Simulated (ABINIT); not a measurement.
# Quasiparticle gap of GeS (Pnma) in ABINIT, part 2 of 2

How does a plane-wave GW calculation on GeS (Pnma) run from the first input to the gap?

ABINIT 10.8.3; PBE and many-body steps on it, plane waves. Known limits of the many-body steps: not at the basis limit; screening head approximate; coarse k mesh.

So far. Step 2 (Ground state): The gap is direct, at Γ. Step 3 (Empty states on the mesh, 1×2×2 mesh, 298 bands): On this mesh the gap is 1.125 eV.

### Step 4. Screening, 1×2×2 mesh, 272 bands, screening to 98 eV

The RPA dielectric matrix is built and inverted for each q.

This step: RPA screening on PBE with spin-orbit coupling, plane waves, norm-conserving pseudopotentials.

File run.abi:

```
acell 3*1.0 Angstrom
rprim 
  10.481000000000 0.000000000000 0.000000000000
  0.000000000000 3.646000000000 0.000000000000
  0.000000000000 0.000000000000 4.299000000000
ntypat 2
znucl 32 16
natom 8
typat 1 1 1 1 2 2 2 2
xred 
  0.122100000000 0.250000000000 0.127700000000
  0.377900000000 0.750000000000 0.627700000000
  0.622100000000 0.250000000000 0.372300000000
  0.877900000000 0.750000000000 0.872300000000
  0.849500000000 0.250000000000 0.502300000000
  0.650500000000 0.750000000000 0.002300000000
  0.349500000000 0.250000000000 0.997700000000
  0.150500000000 0.750000000000 0.497700000000
pp_dirpath "pseudos"
pseudos "Ge.upf, S.upf"
ecut 56
nspinor 2
ngkpt 1 2 2
nshiftk 1
shiftk 0 0 0
kptopt 1
chksymbreak 0
istwfk *1
occopt 1
irdwfk 1
optdriver 3
nband 272
ecuteps 3.6
inclvkb 0
awtr 1
symchi 1
indata_prefix "in"
outdata_prefix "out"
tmpdata_prefix "tmp"
gwmem 10
```

Run with:

```console
$ OMP_NUM_THREADS=1 mpirun -n 16 abinit run.abi > log
```

Numbers of over 12 decimals in the logs are rounded to 6 here.

What it wrote:

```text
.Version 10.8.3 of ABINIT. v10.8.2 released Aug 2026.

 Symmetries : space group Pn m a (# 62); Bravais oP (primitive ortho.)
[... echo of the input left out ...]
== DATASET  1 ==================================================================
-   mpi_nproc: 16, omp_nthreads: 1 (-1 if OMP is not activated)

--- !DatasetInfo
iteration_state: {dtset: 1, }
dimensions: {natom: 8, nkpt: 4, mband: 272, nsppol: 1, nspinor: 2, nspden: 1, mpw: 22228, }
cutoff_energies: {ecut:  56.0, pawecutdg:  -1.0, }
electrons: {nelect:   1.12000000E+02, charge:   0.00000000E+00, occopt:   1.00000000E+00, tsmear:   1.00000000E-02, }

 SCREENING: Calculation of the susceptibility and dielectric matrices

 Based on a program developped by R.W. Godby, V. Olevano, G. Onida, and L. Reining.
 Incorporated in ABINIT by V. Olevano, G.-M. Rignanese, and M. Torrent.
.Using double precision arithmetic ; gwpc =  8

[... cell and pseudopotentials left out ...]
--------------------------------------------------------------------------------

 ==== K-mesh for the wavefunctions ====
 Number of points in the irreducible wedge :     4
[... list of points left out ...]
 Together with  8 symmetry operations and time-reversal symmetry
 yields     4 points in the full Brillouin Zone.

 ==== Q-mesh for the screening function ====
 Number of points in the irreducible wedge :     4
[... list of points left out ...]
 Together with  8 symmetry operations and time-reversal symmetry
 yields     4 points in the full Brillouin Zone.

 setmesh: FFT mesh size selected  =    90x   30x   36
          total number of points  =        97200

 vcoul_init : cutoff-mode = AUXILIARY_FUNCTION
 q-points for optical limit:   1
     1)      0.000010    0.000020    0.000030

- screening: taking advantage of time-reversal symmetry
- Maximum band index for partially occupied states nbvw = 112
- Remaining bands to be divided among processors   nbcw = 160
- Number of bands treated by each node ~10

 Number of electrons calculated from density =  112.0000; Expected =  112.0000
 average of density, n =  0.101026
 r_s =    1.3320
 omega_plasma =   30.6601 [eV]

 calculating chi0 at frequencies [eV] :
  1    0.000000E+00    0.000000E+00
  2    0.000000E+00    3.066005E+01

--------------------------------------------------------------------------------
  q-point number  1        q = ( 0.000000, 0.000000, 0.000000) [r.l.u.]
--------------------------------------------------------------------------------
[... chi0 elements left out ...]
 For q-point:  0.000010 0.000020 0.000030
  dielectric constant =  15.1562
  dielectric constant without local fields =  17.8619

  Average fulfillment of the sum rule on Im[epsilon] for q-point    1 :     28.39  [%]
[... wings left out ...]
  q-point number  2        q = ( 0.000000, 0.500000, 0.000000) [r.l.u.]
--------------------------------------------------------------------------------
[... chi0 elements left out ...]
  Average fulfillment of the sum rule on Im[epsilon] for q-point    2 :     27.83  [%]

 [... 2 further q-points ...]
```

Elapsed: 2 min, on 16 MPI ranks of Arm Neoverse V2, shared host; peak memory 7.6 GiB.

Numbers from this step:

```yaml
eps_infinity_with_local_fields_on_this_mesh_along_the_program_s_q_direction: 15.16
the_same_without_local_fields: 17.86
plasma_frequency: 30.66 eV
plane_waves_in_the_screening_matrix: 363
```

Local fields lower ε∞ by 15 %. On a Γ-centred mesh this coarse the value itself is usually too large, while a short band sum pulls it down.

### Step 5. Self-energy, 1×2×2 mesh, 272 bands, screening to 98 eV

The self-energy is evaluated for the states that the input lists, and the levels follow from it, in one-shot runs by the linearised quasiparticle equation.

This step: G0W0 on PBE with spin-orbit coupling, plane waves, norm-conserving pseudopotentials.

Changes to run.abi since step 4:

```diff
@@ -30,8 +30,15 @@
 irdwfk 1
-optdriver 3
+optdriver 4
 nband 272
+gwcalctyp 0
+ecutsigx 56
+symsigma 0
+nkptgw 1
+kptgw 
+  0.0000000000 0.0000000000 0.0000000000
+bdgw 
+  109 116
 ecuteps 3.6
-inclvkb 0
-awtr 1
-symchi 1
+irdscr 1
+ppmodel 1
 indata_prefix "in"
```

What it wrote:

```text
.Version 10.8.3 of ABINIT. v10.8.2 released Aug 2026.

 Symmetries : space group Pn m a (# 62); Bravais oP (primitive ortho.)
[... echo of the input left out ...]
== DATASET  1 ==================================================================
-   mpi_nproc: 16, omp_nthreads: 1 (-1 if OMP is not activated)

--- !DatasetInfo
iteration_state: {dtset: 1, }
dimensions: {natom: 8, nkpt: 4, mband: 272, nsppol: 1, nspinor: 2, nspden: 1, mpw: 22228, }
cutoff_energies: {ecut:  56.0, pawecutdg:  -1.0, }
electrons: {nelect:   1.12000000E+02, charge:   0.00000000E+00, occopt:   1.00000000E+00, tsmear:   1.00000000E-02, }

 SIGMA: Calculation of the GW corrections

 Based on a program developped by R.W. Godby, V. Olevano, G. Onida, and L. Reining.
 Incorporated in ABINIT by V. Olevano, G.-M. Rignanese, and M. Torrent.
.Using double precision arithmetic ; gwpc =  8

[... cell and pseudopotentials left out ...]
--------------------------------------------------------------------------------

 ==== K-mesh for the wavefunctions ====
 Number of points in the irreducible wedge :     4
[... list of points left out ...]
 Together with  8 symmetry operations and time-reversal symmetry
 yields     4 points in the full Brillouin Zone.

 ==== Q-mesh for screening function ====
 Number of points in the irreducible wedge :     4
[... list of points left out ...]
 Together with  8 symmetry operations and time-reversal symmetry
 yields     4 points in the full Brillouin Zone.

 vcoul_init : cutoff-mode = AUXILIARY_FUNCTION
 q-points for optical limit:   1
     1)      0.000010    0.000020    0.000030
 setmesh: FFT mesh size selected  =   144x   50x   60
          total number of points  =       432000

 Number of electrons calculated from density =  112.0000; Expected =  112.0000
 average of density, n =  0.101026
 r_s =    1.3320
 omega_plasma =   30.6601 [eV]

 === KS Band Gaps ===
  >>>> For spin  1
   Minimum direct gap =   1.1252 [eV], located at k-point      :   0.0000  0.0000  0.0000
   Fundamental gap    =   1.1252 [eV], Top of valence bands at :   0.0000  0.0000  0.0000
                                       Bottom of conduction at :   0.0000  0.0000  0.0000
 SIGMA fundamental parameters:
 PLASMON POLE MODEL  1
 number of plane-waves for SigmaX                22179
 number of plane-waves for SigmaC and W            363
 number of plane-waves for wavefunctions         22179
 number of bands                                   272
 number of independent spin polarizations            1
 number of spinorial components                      2
 number of k-points in IBZ                           4
 number of q-points in IBZ                           4
 number of symmetry operations                       8
 number of k-points in BZ                            4
 number of q-points in BZ                            4
 number of frequencies for dSigma/dE                 9
 frequency step for dSigma/dE [eV]                0.25
 number of omega for Sigma on real axis              0
 max omega for Sigma on real axis  [eV]           0.00
 zcut for avoiding poles [eV]                     0.10

 EPSILON^-1 parameters (SCR file):
 dimension of the eps^-1 matrix on file            363
 dimension of the eps^-1 matrix used               363
 number of plane-waves for wavefunctions         22179
 number of bands                                   272
 number of q-points in IBZ                           4
 number of frequencies                               2
 number of real frequencies                          1
 number of imag frequencies                          1

 matrix elements of self-energy operator (all in [eV])

 Perturbative Calculation

--- !SelfEnergy_ee
iteration_state: {dtset: 1, }
kpoint     : [   0.000,    0.000,    0.000, ]
spin       : 1
KS_gap     :    1.125
QP_gap     :    1.573
Delta_QP_KS:    0.448
data: !SigmaeeData |
     Band     E0 <VxcDFT>   SigX SigC(E0)      Z dSigC/dE  Sig(E)    E-E0       E
      109   4.588 -12.826 -15.425   2.568   0.776  -0.289 -12.850  -0.024   4.564
      110   4.588 -12.826 -15.425   2.568   0.776  -0.289 -12.850  -0.024   4.564
      111   5.429 -13.495 -15.636   2.274   0.777  -0.287 -13.392   0.104   5.533
      112   5.429 -13.495 -15.636   2.274   0.777  -0.287 -13.392   0.104   5.533
      113   6.554 -11.379  -7.290  -3.399   0.799  -0.252 -10.828   0.552   7.106
      114   6.554 -11.379  -7.290  -3.399   0.799  -0.252 -10.828   0.552   7.106
      115   8.008 -11.101  -6.681  -3.758   0.794  -0.259 -10.575   0.525   8.534
      116   8.008 -11.101  -6.681  -3.758   0.794  -0.259 -10.575   0.525   8.534

== END DATASET(S) ==============================================================
================================================================================

 -outvars: echo values of variables after computation  --------
           etotal      0.0000000000E+00
            nband         272
             nkpt           4
          spgroup          62
 [... the other variables as echoed above ...]

 Calculation completed.
```

It took 23 s on 16 MPI ranks; peak memory 5.8 GiB; 6 min of CPU time.

Numbers from this step:

```
G0W0 gap on the points computed              : 1.573 eV
starting gap on the mesh                     : 1.125 eV
k of the valence top                         : 0, 0, 0
k of the conduction bottom                   : 0, 0, 0
Z at the valence top                         : 0.777
Z at the conduction bottom                   : 0.799
least direct G0W0 gap on the computed points : 1.573 eV
```

The gap on the mesh goes from 1.13 eV to 1.57 eV, a correction of +0.45 eV.

Limits: finite bands, cutoff and mesh; screening head approximate; coarse k mesh. v1 is the top filled band, c1 the lowest empty one. The levels before and after the correction (eV, zero at the valence-band top of each column):

|  | conduction bottom | valence top |
| --- | --- | --- |
| Kohn-Sham | 1.13 | 0.00 |
| G0W0 | 1.57 | 0.00 |

|  | level | energy (eV) |
| --- | --- | --- |
| Kohn-Sham | Γ v4-v3 | -0.841 |
| Kohn-Sham | Γ v2-v1 | 0.000 |
| Kohn-Sham | Γ c1-c2 | 1.125 |
| Kohn-Sham | Γ c3-c4 | 2.579 |
| G0W0 | Γ v4-v3 | -0.969 |
| G0W0 | Γ v2-v1 | 0.000 |
| G0W0 | Γ c1-c2 | 1.573 |
| G0W0 | Γ c3-c4 | 3.001 |

### Step 6. Where the time went

Times are wall times on the hardware named with each run, good to a factor of about two.

| step | time | share | memory (GiB) |
| --- | --- | --- | --- |
| ground state | 23 min | 66 % | 4.5 |
| empty states on the mesh | 9 min | 26 % | 1.4 |
| screening | 2 min | 6 % | 7.6 |
| self-energy | 23 s | 1 % | 5.8 |

### Step 7. What came out

* PBE gap: 1.13 eV, direct
* G0W0 gap on the mesh: 1.57 eV
* GW settings: 1×2×2 mesh, 272 bands, screening to 98 eV, Godby-Needs plasmon pole
* known limits: not at the basis limit; screening head approximate; coarse k mesh

In words: G0W0 moves the gap on the mesh from 1.13 eV to 1.57 eV (+0.45 eV), with Z of 0.78 and 0.80 at the edges. Local fields lower the RPA ε∞ on this mesh from 17.86 to 15.16; a Γ-centred mesh this coarse tends to raise both, most where the direct gap is narrow, while a short band sum lowers them. Only 1 of the mesh's irreducible points was corrected, so a valley elsewhere could overtake. The dearest step here is «ground state». Against experiment, by G0W0@PBE: the direct gap of 1.57 eV lies −0.21 eV from the measured 1.78 eV (exciton, 5 K, 2021); the direct gap of 1.57 eV lies −0.21 eV from the measured 1.778 eV (exciton, 0 K, encapsulated, 2023). An exciton line or allowed optical edge lies below the quasiparticle gap by the binding energy; a forbidden edge can push the onset above it. The calculation has static nuclei and no excitons; a measured gap holds zero-point and thermal motion, which mostly lowers it. Bands and cutoff are finite, so the gap is not at the basis limit. The miss can reach some tenths of an eV and take either sign; the mesh is an error of its own. In the G0W0 run levels were corrected at 1 k point alone, so a gap called «on the mesh» is the least over those, and an edge elsewhere would be missed. The 1×2×2 mesh is coarse for this cell, which bears on the long-range parts of exchange and screening. The long-wavelength limit of the screening leaves out the non-local commutator, which shifts ε∞.

[Paths, hosts, dates, memory and timing lines, banners, echoed tables and standing remarks are left out of the program output.]

[Logs are printed without paths, hosts, clocks, repeated set-up lines and the standing remarks that a program may print on its own settings, such as how far it seeks lower states.]

[Runs of the session that timed out or met a known fault of the program may be left out.]

[Hosts, paths, dates, database ids (printed as entryN), source tags and the programs' standing remarks are cut or masked in the printed files.]

[G0W0 gaps are taken among the corrected bands and points alone; a level outside them can change the order at an edge.]

[Where the unnamed code stands beside ABINIT at settings called matched, ABINIT's density can come from a denser mesh and the files from another edition; pairs whose starting gaps differed by over 0.03 eV were left out, so agreement reads better than it is.]
